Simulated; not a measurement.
## The vacancy V_B in BP (F-43m) at charge +1

Aim: the structure, spin and electronic states of V_B in BP (F-43m) with charge +1. The model is a cell of 54 host atoms with 1 B taken out.

Program: an electronic-structure code. Level of theory: plane-wave PAW DFT, r2SCAN; relaxation and single points of a defect supercell at fixed charge in a uniform background. Results are calculated unless marked as measured.

### 1. The structure

The cell holds 53 atoms: 26 B and 27 P. Cell: a = 9.623 Å, b = 9.623 Å, c = 9.623 Å, α = 60.0°, β = 60.0°, γ = 60.0°. It derives from BP (space group F-43m). Nearest the centre at fractional (0.667, 0.333, 0.667): P40 at 1.96 Å, P22 at 1.96 Å, P24 at 1.96 Å, P28 at 1.96 Å, B43 at 3.21 Å, B35 at 3.21 Å, B25 at 3.21 Å, B11 at 3.21 Å. The cell carries charge +1.

The host's dielectric constants go in as inputs: 9.31 for the electrons alone, 9.42 with the ions, computed on the host (DFPT, PBEsol, on the r2SCAN cell), and a cell off the functional's own equilibrium shifts the ionic part.

The cell's shortest repeat is 9.6 Å.

The total moment is held at 2 μB.

### 2. Geometry, r2SCAN

Random displacements of about 0.05 Å break the site symmetry at the start, so that the relaxation can reach a distorted minimum if there is one. Forces are taken on a 2×2×2 shifted mesh. The cell holds 1 electron fewer than the neutral one, with a uniform background that keeps it neutral on the whole. The moment is locked at 2 μB to get this spin state; other moments, where tried, are runs of their own.

qp1_M2.relax/input.yaml reads:

```yaml
crystal:
  lattice:
    - [0.0, 6.8048027, 6.8048027]
    - [6.8048027, 0.0, 6.8048027]
    - [6.8048027, 6.8048027, 0.0]
  atoms:
    - { symbol: B, position: [0.0, 0.0, 0.0] }
    - { symbol: P, position: [0.25, 0.25, 0.25] }
    - { symbol: B, position: [0.0, 0.0, 0.33333333] }
    - { symbol: P, position: [0.25, 0.25, 0.58333333] }
    - { symbol: B, position: [0.0, 0.0, 0.66666667] }
    - { symbol: P, position: [0.25, 0.25, 0.91666667] }
    - { symbol: B, position: [0.0, 0.33333333, 0.0] }
    - { symbol: P, position: [0.25, 0.58333333, 0.25] }
    - { symbol: B, position: [0.0, 0.33333333, 0.33333333] }
    - { symbol: P, position: [0.25, 0.58333333, 0.58333333] }
    - { symbol: B, position: [0.0, 0.33333333, 0.66666667] }
    - { symbol: P, position: [0.25, 0.58333333, 0.91666667] }
    - { symbol: B, position: [0.0, 0.66666667, 0.0] }
    - { symbol: P, position: [0.25, 0.91666667, 0.25] }
    - { symbol: B, position: [0.0, 0.66666667, 0.33333333] }
    - { symbol: P, position: [0.25, 0.91666667, 0.58333333] }
    - { symbol: B, position: [0.0, 0.66666667, 0.66666667] }
    - { symbol: P, position: [0.25, 0.91666667, 0.91666667] }
    - { symbol: B, position: [0.33333333, 0.0, 0.0] }
    - { symbol: P, position: [0.58333333, 0.25, 0.25] }
    - { symbol: B, position: [0.33333333, 0.0, 0.33333333] }
    - { symbol: P, position: [0.58333333, 0.25, 0.58333333] }
    - { symbol: B, position: [0.33333333, 0.0, 0.66666667] }
    - { symbol: P, position: [0.58333333, 0.25, 0.91666667] }
    - { symbol: B, position: [0.33333333, 0.33333333, 0.0] }
    - { symbol: P, position: [0.58333333, 0.58333333, 0.25] }
    - { symbol: B, position: [0.33333333, 0.33333333, 0.33333333] }
    - { symbol: P, position: [0.58333333, 0.58333333, 0.58333333] }
    - { symbol: B, position: [0.33333333, 0.33333333, 0.66666667] }
    - { symbol: P, position: [0.58333333, 0.58333333, 0.91666667] }
    - { symbol: B, position: [0.33333333, 0.66666667, 0.0] }
    - { symbol: P, position: [0.58333333, 0.91666667, 0.25] }
    - { symbol: B, position: [0.33333333, 0.66666667, 0.33333333] }
    - { symbol: P, position: [0.58333333, 0.91666667, 0.58333333] }
    - { symbol: B, position: [0.33333333, 0.66666667, 0.66666667] }
    - { symbol: P, position: [0.58333333, 0.91666667, 0.91666667] }
    - { symbol: B, position: [0.66666667, 0.0, 0.0] }
    - { symbol: P, position: [0.91666667, 0.25, 0.25] }
    - { symbol: B, position: [0.66666667, 0.0, 0.33333333] }
    - { symbol: P, position: [0.91666667, 0.25, 0.58333333] }
    - { symbol: B, position: [0.66666667, 0.0, 0.66666667] }
    - { symbol: P, position: [0.91666667, 0.25, 0.91666667] }
    - { symbol: B, position: [0.66666667, 0.33333333, 0.0] }
    - { symbol: P, position: [0.91666667, 0.58333333, 0.25] }
    - { symbol: B, position: [0.66666667, 0.33333333, 0.33333333] }
    - { symbol: P, position: [0.91666667, 0.58333333, 0.58333333] }
    - { symbol: P, position: [0.91666667, 0.58333333, 0.91666667] }
    - { symbol: B, position: [0.66666667, 0.66666667, 0.0] }
    - { symbol: P, position: [0.91666667, 0.91666667, 0.25] }
    - { symbol: B, position: [0.66666667, 0.66666667, 0.33333333] }
    - { symbol: P, position: [0.91666667, 0.91666667, 0.58333333] }
    - { symbol: B, position: [0.66666667, 0.66666667, 0.66666667] }
    - { symbol: P, position: [0.91666667, 0.91666667, 0.91666667] }
  host:
    repeats: [3, 3, 3]
    atoms:
      - { symbol: B, position: [0.0, 0.0, 0.0] }
      - { symbol: P, position: [0.75, 0.75, 0.75] }
total_charge: 1
basis:
  ecutwfc: 500
  xc_grid: 2
hamiltonian:
  xc: r2scan
kpoints:
  mp_grid: { grid: [2, 2, 2], shift: [0.5, 0.5, 0.5] }
magnetization:
  spin_polarized: true
  initial_magnetization: 2
  spin_locking: { lock_magnetization: hard }
scf:
  occupations: { method: fixed }
  max_iter: 80
output:
  forces: true
  charged_corrections:
    epsilon: 9.31
    static_epsilon: 9.42
    defect_position: [0.666667, 0.333333, 0.666667]
relax:
  f_tol: 0.02
  max_steps: 80
  random_displacement: { amplitude: 0.05, seed: 2561 }
checkpoint:
  write: "../qp1_M2.relax.run"
  compress: false
  write_wavefunctions: true
  write_every: 100000
```

Started as:

```console
$ dft run input.yaml --threads 4 --pin off --max-ram 7536MiB --backend cpu --events-out ev --progress --plain --runs-dir out
```

Numbers of over 12 decimals in the logs are rounded to 6 here.

What it wrote:

```text
[... repeated set-up lines and file paths are left out, and long positions are rounded to six places ...]
Warning: This run holds its total moment fixed (magnetization.spin_locking.lock_magnetization: hard) and mixes its density by anderson or broyden (scf.mixing.algorithm, typed or taken by auto). [...]
Engine: dft, aarch64-unknown-linux-gnu
Pseudopotentials: kind: paw
Pseudopotential: B, paw, valence charge 3, recommended cutoff 500 eV (meta_gga), B.paw
Pseudopotential: P, paw, valence charge 5, recommended cutoff 500 eV (meta_gga), P.paw
Functional definition: r2SCAN
  parameter k0 = 0.174
  parameter k1 = 0.065
  parameter a1 = 4.9479
  exchange = r2scan_x(k0 = k0, k1 = k1, a1 = a1)
  correlation = r2scan_c
Crystal: 53 atoms, lattice volume = 630.197 Å³
Basis set: ecut = 500 eV, 16049 PW (Γ), exchange–correlation on 144×144×144 points (8 copies of the dense FFT grid, shifted against one another)
Bands: 160, of which v1, the nominal top of the filled ones, is band 106 counted from 1 (105 counted from 0)
Symmetry: 1 space group operations
k-points: 4 of 8 (time reversal used)
Non-local potential: B, projectors of the file, l = 0: 2, l = 1: 2, l = 2: 1
Non-local potential: P, projectors of the file, l = 0: 2, l = 1: 2, l = 2: 2
PAW form: soft (Blöchl's): semilocal exchange-correlation on the pseudo side does not see the compensation charge
PAW frozen core: B, regenerated for the run's functional (the file was generated under x = pbe(κ = 0.804, μ = 0.219515), c = pbe(β = 0.066725))
PAW frozen core: P, regenerated for the run's functional (the file was generated under x = pbe(κ = 0.804, μ = 0.219515), c = pbe(β = 0.066725))
PAW one-centre angular grid: B, 302 points (default); XC on 160 Gauss nodes
PAW one-centre angular grid: P, 302 points (default); XC on 160 Gauss nodes
Initial density: superposition of atomic densities (chi_scale 0.1, normalization cell)
Starting moments: Σ|m| = 2 μB on 53 of 53 sites
Initial wavefunctions: pseudopotential atomic-orbital guess
Functional: x = r2scan, c = r2scan; τ floored in thin density (d = 2e-4 eV/Å³)
SCF iter   1: F=—  HF=-24608.022948 eV  |F-HF|=—  |Δ(HF+E_count)|=         —  Δρ=4.34e-2 (↑4.21e-2 ↓4.34e-2)  dr2=5.07e1  dr2_τ=1.33e0  dr2_m=1.28e-1  M=2.000 μB ∫|m|=2.004 μB  β_m=1.20  ethr=3.10e-3  ⟨swp⟩=5.2  Hψ=4546  notcnv=0  defer=402
preconditioner: auto → Resta (q_TF=auto, 2.275 Å⁻¹)  ε∞=4.5  [insulator: Δε(μ)=0.029 eV  Ē_g=11.558 eV  n_scr=136 (ndim 8)  ℏωp=21.5 eV  f_vac=0.000  ε∞_Penn≈4.5]
spin=Collinear: Resta preconditioning applied to the charge; magnetization (m = ρ↑ − ρ↓) channel mixes plain (no charge-response kernel on spin).
SCF iter   2: F=—  HF=-24600.925887 eV  |F-HF|=—  |Δ(HF+E_count)|=    7.10e0  Δρ=2.92e-2 (↑2.90e-2 ↓2.92e-2)  dr2=2.19e1  dr2_τ=3.73e-2  dr2_m=3.28e-3  M=2.000 μB ∫|m|=2.109 μB  β_m=1.20  ethr=3.10e-3  ⟨swp⟩=2.6  Hψ=2078  notcnv=0  defer=412  κ⁻¹=1.0e0(r=1)
SCF iter   3: F=—  HF=-24597.500425 eV  |F-HF|=—  |Δ(HF+E_count)|=    3.43e0  Δρ=1.03e-2 (↑1.02e-2 ↓1.03e-2)  dr2=2.51e0  dr2_τ=9.30e-3  dr2_m=3.24e-3  M=2.000 μB ∫|m|=2.247 μB  β_m=1.20  ethr=3.10e-3  ⟨swp⟩=3.0  Hψ=1992  notcnv=0  defer=412  κ⁻¹=5.2e-2(r=2)
SCF iter   4: F=—  HF=-24597.443977 eV  |F-HF|=—  |Δ(HF+E_count)|=   5.64e-2  Δρ=5.60e-3 (↑5.53e-3 ↓5.60e-3)  dr2=8.40e-1  dr2_τ=2.21e-3  dr2_m=5.57e-4  M=2.000 μB ∫|m|=2.225 μB  β_m=1.20  ethr=1.19e-3  ⟨swp⟩=2.0  Hψ=921  notcnv=0  defer=411  κ⁻¹=1.1e-2(r=3)
SCF iter   5: F=—  HF=-24597.434379 eV  |F-HF|=—  |Δ(HF+E_count)|=   9.60e-3  Δρ=1.29e-3 (↑1.29e-3 ↓1.29e-3)  dr2=5.93e-2  dr2_τ=4.93e-4  dr2_m=4.39e-4  M=2.000 μB ∫|m|=2.148 μB  β_m=1.20  ethr=3.96e-4  ⟨swp⟩=3.1  Hψ=1619  notcnv=0  defer=416  κ⁻¹=2.9e-4(r=4)
SCF iter   6: F=—  HF=-24597.434337 eV  |F-HF|=—  |Δ(HF+E_count)|=   4.25e-5  Δρ=8.41e-4 (↑8.41e-4 ↓8.36e-4)  dr2=1.59e-2  dr2_τ=1.32e-4  dr2_m=7.02e-5  M=2.000 μB ∫|m|=2.168 μB  β_m=1.20  ethr=2.80e-5  ⟨swp⟩=3.2  Hψ=1730  notcnv=0  defer=416  κ⁻¹=2.6e-4(r=5)
SCF iter   7: F=—  HF=-24597.437980 eV  |F-HF|=—  |Δ(HF+E_count)|=   3.64e-3  Δρ=3.92e-4 (↑3.87e-4 ↓3.92e-4)  dr2=2.03e-3  dr2_τ=5.83e-5  dr2_m=1.13e-5  M=2.000 μB ∫|m|=2.166 μB  β_m=1.20  ethr=7.48e-6  ⟨swp⟩=3.0  Hψ=1915  notcnv=0  defer=416  κ⁻¹=2.8e-5(r=6)
SCF iter   8: F=—  HF=-24597.438619 eV  |F-HF|=—  |Δ(HF+E_count)|=   6.39e-4  Δρ=2.13e-4 (↑2.13e-4 ↓2.12e-4)  dr2=5.48e-4  dr2_τ=1.65e-5  dr2_m=3.13e-6  M=2.000 μB ∫|m|=2.164 μB  β_m=1.20  ethr=9.56e-7  ⟨swp⟩=2.1  Hψ=1752  notcnv=0  defer=416  κ⁻¹=1.1e-5(r=7)
SCF iter   9: F=—  HF=-24597.439019 eV  |F-HF|=—  |Δ(HF+E_count)|=   4.01e-4  Δρ=3.46e-5 (↑3.44e-5 ↓3.46e-5)  dr2=2.99e-5  dr2_τ=3.83e-7  dr2_m=6.63e-7  M=2.000 μB ∫|m|=2.165 μB  β_m=1.20  ethr=2.59e-7  ⟨swp⟩=2.0  Hψ=1753  notcnv=0  defer=416  κ⁻¹=9.0e-7(r=8)
SCF iter  10: F=—  HF=-24597.439020 eV  |F-HF|=—  |Δ(HF+E_count)|=   5.18e-7  Δρ=1.62e-5 (↑1.62e-5 ↓1.57e-5)  dr2=4.41e-6  dr2_τ=1.61e-7  dr2_m=6.07e-8  M=2.000 μB ∫|m|=2.164 μB  β_m=1.20  ethr=4.72e-9  ⟨swp⟩=4.6  Hψ=3650  notcnv=0  κ⁻¹=2.6e-7(r=8)
SCF iter  11: F=-24597.439015 eV  HF=-24597.439016 eV  |F-HF|=6.94e-7  |Δ(HF+E_count)|=   3.62e-6  Δρ=7.62e-6 (↑7.62e-6 ↓6.95e-6)  dr2=8.71e-7  dr2_τ=3.60e-8  dr2_m=1.82e-8  M=2.000 μB ∫|m|=2.165 μB  ethr=2.08e-9  ⟨swp⟩=3.6  Hψ=2929  notcnv=0
SCF 1 converged in 11 iterations: F = -24597.439015 eV  dr2 = 8.71e-7
  greatest PAW one-centre occupation: 0.802 electrons in one spin orbital (limit 2), on the P atom at site 21 (counted from 0), in its partial waves of l = 0
relax step   1: F+E_penalty+E_count = -24597.43901545 eV  Δ(F+E_penalty+E_count) = +0.000e0 eV  max|allowed force component| = 1.744e0 eV/Å  Δτ_max = 0.0000 Å  (11 SCF iters, dr2 threshold 1.00e-5 eV, accepted)
[... the SCF cycles and remarks between the steps are left out from here to the last step ...]
relax step   2: F+E_penalty+E_count = -24598.50955380 eV  Δ(F+E_penalty+E_count) = -1.071e0 eV  max|allowed force component| = 7.781e-1 eV/Å  Δτ_max = 0.1059 Å  (7 SCF iters, dr2 threshold 1.00e-4 eV, accepted)
relax step   3: F+E_penalty+E_count = -24598.78327179 eV  Δ(F+E_penalty+E_count) = -2.737e-1 eV  max|allowed force component| = 8.459e-2 eV/Å  Δτ_max = 0.0467 Å  (6 SCF iters, dr2 threshold 3.78e-5 eV, accepted)
relax step   4: F+E_penalty+E_count = -24598.76494653 eV  Δ(F+E_penalty+E_count) = +1.833e-2 eV  max|allowed force component| = 2.668e-1 eV/Å  Δτ_max = 0.0367 Å  (8 SCF iters, dr2 threshold 4.47e-7 eV, rejected (line search))
[...]
SCF iter   5: F=—  HF=-24598.784935 eV  |F-HF|=—  |Δ(HF+E_count)|=   2.23e-4  Δρ=2.10e-5 (↑2.10e-5 ↓2.03e-5)  dr2=7.48e-6  dr2_τ=4.70e-8  dr2_m=2.89e-7  M=2.000 μB ∫|m|=2.161 μB  β_m=1.20  ethr=4.56e-8  ⟨swp⟩=2.2  Hψ=1672  notcnv=0  defer=415  κ⁻¹=7.3e-4(r=4)
SCF iter   6: F=—  HF=-24598.784939 eV  |F-HF|=—  |Δ(HF+E_count)|=   3.16e-6  Δρ=1.11e-5 (↑1.11e-5 ↓1.06e-5)  dr2=2.19e-6  dr2_τ=1.85e-8  dr2_m=4.51e-8  M=2.000 μB ∫|m|=2.161 μB  β_m=1.20  ethr=3.53e-9  ⟨swp⟩=2.5  Hψ=1724  notcnv=0  defer=415  κ⁻¹=3.4e-4(r=5)
SCF iter   7: F=—  HF=-24598.784939 eV  |F-HF|=—  |Δ(HF+E_count)|=   6.53e-7  Δρ=5.23e-6 (↑5.10e-6 ↓5.23e-6)  dr2=4.59e-7  dr2_τ=2.87e-9  dr2_m=1.54e-8  M=2.000 μB ∫|m|=2.161 μB  β_m=1.20  ethr=1.03e-9  ⟨swp⟩=2.5  Hψ=1676  notcnv=0  defer=415  κ⁻¹=4.8e-5(r=6)
SCF iter   8: F=—  HF=-24598.784940 eV  |F-HF|=—  |Δ(HF+E_count)|=   2.47e-7  Δρ=1.82e-6 (↑1.79e-6 ↓1.82e-6)  dr2=6.21e-8  dr2_τ=5.68e-10  dr2_m=1.54e-9  M=2.000 μB ∫|m|=2.161 μB  β_m=1.20  ethr=4.72e-11  ⟨swp⟩=5.1  Hψ=3811  notcnv=0  κ⁻¹=8.5e-6(r=7)
SCF iter   9: F=—  HF=-24598.784940 eV  |F-HF|=—  |Δ(HF+E_count)|=   2.47e-8  Δρ=9.00e-7 (↑9.00e-7 ↓8.53e-7)  dr2=1.44e-8  dr2_τ=1.23e-10  dr2_m=9.37e-10  M=2.000 μB ∫|m|=2.161 μB  β_m=1.20  ethr=2.93e-11  ⟨swp⟩=4.0  Hψ=3033  notcnv=0  κ⁻¹=2.0e-6(r=8)
SCF iter  10: F=-24598.784940 eV  HF=-24598.784940 eV  |F-HF|=1.31e-10  |Δ(HF+E_count)|=   1.08e-8  Δρ=6.01e-7 (↑6.01e-7 ↓4.16e-7)  dr2=6.47e-9  dr2_τ=3.89e-11  dr2_m=4.52e-10  M=2.000 μB ∫|m|=2.161 μB  ethr=6.79e-12  ⟨swp⟩=3.6  Hψ=2947  notcnv=0
SCF 5 converged in 10 iterations: F = -24598.784940 eV  dr2 = 6.47e-9
relax step   5: F+E_penalty+E_count = -24598.78493955 eV  Δ(F+E_penalty+E_count) = -1.668e-3 eV  max|allowed force component| = 1.053e-2 eV/Å  Δτ_max = 0.0075 Å  (10 SCF iters, accepted)
NSCF: frozen V_eff on 4 k-points
the band table was solved once a step of the walk had ended and its energy, with any forces and stress, was formed, with the checks that follow a solve (7647 applications of the Hamiltonian). They found nothing against the state; [...]
iter 1 solved again at ethr=3.05e-12 eV; its pass at ethr=3.10e-3 eV (dr2=6.46e-9 eV) is discarded
SCF iter   1: F=—  HF=-24598.784940 eV  |F-HF|=—  |Δ(HF+E_count)|=         —  Δρ=6.02e-7 (↑6.02e-7 ↓4.16e-7)  dr2=6.47e-9  dr2_τ=3.88e-11  dr2_m=4.54e-10  M=2.000 μB ∫|m|=2.161 μB  β_m=1.20  ethr=3.05e-12  ⟨swp⟩=1.0  Hψ=3552  notcnv=0
SCF iter   2: F=-24598.784940 eV  HF=-24598.784940 eV  |F-HF|=2.29e-10  |Δ(HF+E_count)|=   2.45e-9  Δρ=4.76e-7 (↑4.76e-7 ↓3.08e-7)  dr2=4.05e-9  dr2_τ=1.79e-11  dr2_m=2.43e-10  M=2.000 μB ∫|m|=2.161 μB  ethr=3.05e-12  ⟨swp⟩=3.0  Hψ=2280  notcnv=0
SCF 6 converged in 2 iterations: F = -24598.784940 eV  dr2 = 4.05e-9
NSCF: frozen V_eff on 4 k-points
the band table was solved once a step of the walk had ended and its energy, with any forces and stress, was formed, with the checks that follow a solve (4759 applications of the Hamiltonian). They found nothing against the state; [...]
SCF converged after 2 iterations
Stability not checked: this state was not tested for a lower state beside it, because the mixer in use, unlike msr1, does not test its closes by its own steps (another_mixer; see scf.mixing.algorithm and scf.lower_state_search)
Magnetization: 2.0000 μB (107.0000 up, 105.0000 down)
Absolute magnetization: 2.1652 μB (∫|ρ↑−ρ↓|, with the PAW one-centre terms)
Spin contamination: 0.0378 ħ² per cell (⟨S²⟩ above its minimum at these occupations)
Per-site moments (μB) at R_I (Å): [(0.000583363, 0.808266), (0.014790, 0.806912), (0.000399328, 0.808750), [... 50 left out ...]
Free energy (F): -24598.784940 eV
Harris-Foulkes:  -24598.784940 eV  (|F-HF|=2.29e-10)
Internal energy: -24598.784940 eV  (E = F + TS)
E sigma→0 (E₀):  -24598.784940 eV
Fermi energy:    9.091466 (↑ 9.461329, ↓ 8.529854) eV
--- Per-component energies (eV) ---
  E_band       = 472.518275
  E_kinetic    = 3202.794548
  E_local      = -1882.308369  (includes V_loc(G=0)·N_el)
  E_nonlocal   = 1179.322433
  E_hartree    = 490.542578
  E_xc         = -2411.870303
  E_vxc        = -2855.639256  (∫ρ·V_xc dr)
  E_paw        = -17626.473445  (= ΣΔE_a)
  E_vpaw       = -283.233625  (= ΣTr[D̂ρ^β])
  E_aug_tail   = -0.000024  (compensation charges beyond the density's cutoff)
  E_vtau       = 130.497427  (kinetic-family band-sum trace: ∫τ·v_τ [+ j·A + Jᵃ·Aᵃ] dr)
  E_ewald      = -7547.860125
  E_core_change = -2.932232  (= ΣΔE_core)
  E_smearing   = -0.000000  (= −TS)
  E_closure    = -0.000000  (closes the sum)
  E_deformation_potential = 16.042348  (in the stress; not in F)
  Σ components = -24598.784940   (vs F -24598.784940, Δ=0.00e0)
--- Forces (eV/Å), atoms counted from 1 ---
  atom   1  B     -0.00076895    -0.00395628     0.00232406
  atom   2  P     -0.00072551     0.00127678    -0.00107025
  [... 8 atoms left out ...]
  atom  11  B      0.00196054    -0.00332652    -0.00026649
  [... 10 atoms left out ...]
  atom  22  P      0.00051379     0.00183847     0.00225428
  [... 1 atom left out ...]
  atom  24  P     -0.00272173    -0.00220148     0.01047694
  atom  25  B      0.00044721     0.00214359    -0.00314517
  [... 2 atoms left out ...]
  atom  28  P      0.00725105    -0.00427535     0.00291722
  [... 6 atoms left out ...]
  atom  35  B     -0.00938876     0.00487934     0.00352693
  [... 1 atom left out ...]
  atom  37  B     -0.00305500     0.00001074    -0.00114107
  [... 2 atoms left out ...]
  atom  40  P     -0.00604940     0.00420037     0.00052698
  [... 2 atoms left out ...]
  atom  43  B     -0.00000256     0.00071009    -0.00111538
  [... 8 atoms left out ...]
  atom  52  B     -0.00425021     0.00071873    -0.00309684
  [... 1 atom left out ...]
  max |Σ_I F_I| component: 2.83e-3 eV/Å
--- Charged-cell corrections in eV (Makov–Payne, q = +1.000 e, ε = 9.420) ---
  F (periodic)     = -24598.784940  (uncorrected; the corrections below are reported, never added to it)
  E_corr1          = +0.257485  (monopole, q²α_M/2εL)
  F Makov-Payne    = -24598.527455  (F + E_corr1; no measured alignment; for a localised charge, not one spread in a band: unchecked)
  no potential alignment in this run, which stands beside a crystal: run the host's input off dft write-host-input, and read the two finished runs by dft place-levels (neither reads a slab, a wire or a sheet, whose cell leaves a vacuum)
--- Band table (eV; the first three rows and the last of 8) ---
  k-point 0 ↑: bands = ["-7.0492", "-6.0297", "-5.4073", "-5.4036", [... 152 left out ...] "15.3171", "15.3214", "15.3480", "15.6758"]
  k-point 1 ↑: bands = ["-6.7103", "-6.3634", "-6.0111", "-5.7206", [... 152 left out ...] "15.4049", "15.4106", "15.4715", "15.6669"]
  [... further k-points left out ...]
--- Relaxed structure (5 steps of the walk, 4 accepted, 0 SCFs on fresh bases) ---
  F+E_penalty+E_count = -24598.78493955 eV   max|allowed force component| = 1.053e-2 eV/Å
  atoms:
    - { symbol: B, position: [0.000135, 0.001429, -0.000184] }
    - { symbol: P, position: [0.250856, 0.250366, 0.250942] }
    [... 8 atoms left out ...]
    - { symbol: B, position: [-0.001206, 0.335483, 0.667220] }
    [... 10 atoms left out ...]
    - { symbol: P, position: [0.580941, 0.248921, 0.580987] }
    [... 1 atom left out ...]
    - { symbol: P, position: [0.580747, 0.248310, 0.926433] }
    - { symbol: B, position: [0.333732, 0.336171, -0.003531] }
    [... 2 atoms left out ...]
    - { symbol: P, position: [0.580224, 0.594110, 0.580783] }
    [... 6 atoms left out ...]
    - { symbol: B, position: [0.332879, 0.666425, 0.667371] }
    [... 1 atom left out ...]
    - { symbol: B, position: [0.668135, 0.001578, -0.003268] }
    [... 2 atoms left out ...]
    - { symbol: P, position: [0.926103, 0.248084, 0.581076] }
    [... 2 atoms left out ...]
    - { symbol: B, position: [0.667709, 0.335676, -0.001988] }
    [... 8 atoms left out ...]
    - { symbol: B, position: [0.667409, 0.666967, 0.667107] }
    [... 1 atom left out ...]
```

Elapsed: 4.7 min, on 4 threads of Arm Neoverse V2, shared host; peak memory 3.4 GiB.

Step by step:

| step | energy less that of the first step (eV) | largest force component (eV/Å) |
| --- | --- | --- |
| 1 | 0.0000 | 1.7438 |
| 2 | -1.0705 | 0.7781 |
| 3 | -1.3443 | 0.0846 |
| 4 | -1.3259 | 0.2668 |
| 5 | -1.3459 | 0.0105 |

Relaxation step 4 was tried and not accepted.

The atoms that moved most (Å, from the sites as typed, ahead of the random displacement, the mean shift of all atoms taken out):

| atom | dx | dy | dz | length |
| --- | --- | --- | --- | --- |
| P24 | 0.047 | 0.050 | -0.039 | 0.079 |
| P40 | -0.036 | 0.050 | 0.042 | 0.075 |
| P28 | 0.048 | -0.037 | 0.043 | 0.074 |
| P22 | -0.031 | -0.031 | -0.033 | 0.055 |
| B25 | -0.012 | -0.020 | 0.012 | 0.027 |
| B37 | -0.019 | -0.011 | 0.011 | 0.025 |
| B9 | 0.008 | -0.018 | -0.009 | 0.022 |
| B50 | -0.017 | 0.005 | -0.007 | 0.019 |

The largest force component ends at 0.0105 eV/Å, within the tolerance of 0.02 eV/Å. The energy fell by 1.35 eV, counted from the randomly displaced start.

The atoms nearest to the centre after the run:

| atom | distance (Å) |
| --- | --- |
| P22 | 2.010 |
| P40 | 2.039 |
| P24 | 2.041 |
| P28 | 2.049 |
| B37 | 3.185 |
| B25 | 3.189 |
| B5 | 3.194 |
| B41 | 3.197 |
| B9 | 3.197 |
| B29 | 3.203 |
| B45 | 3.204 |
| B43 | 3.205 |
| B50 | 3.207 |
| B35 | 3.209 |
| B11 | 3.209 |
| B52 | 3.216 |

[end of part 1 of 2]

[Logs are printed without paths, hosts, clocks, repeated set-up lines and the standing remarks that a program may print on its own settings, such as how far it seeks lower states.]

[Hosts, paths, dates, database ids (printed as entryN), source tags and the programs' standing remarks are cut or masked in the printed files.]

[A defect's name tells the site on which it was built; relaxed atoms can leave that site.]

[For some hosts the program warned that the k-mesh of the response run may be too coarse for force constants and the static dielectric constant; such warnings are not shown here.]
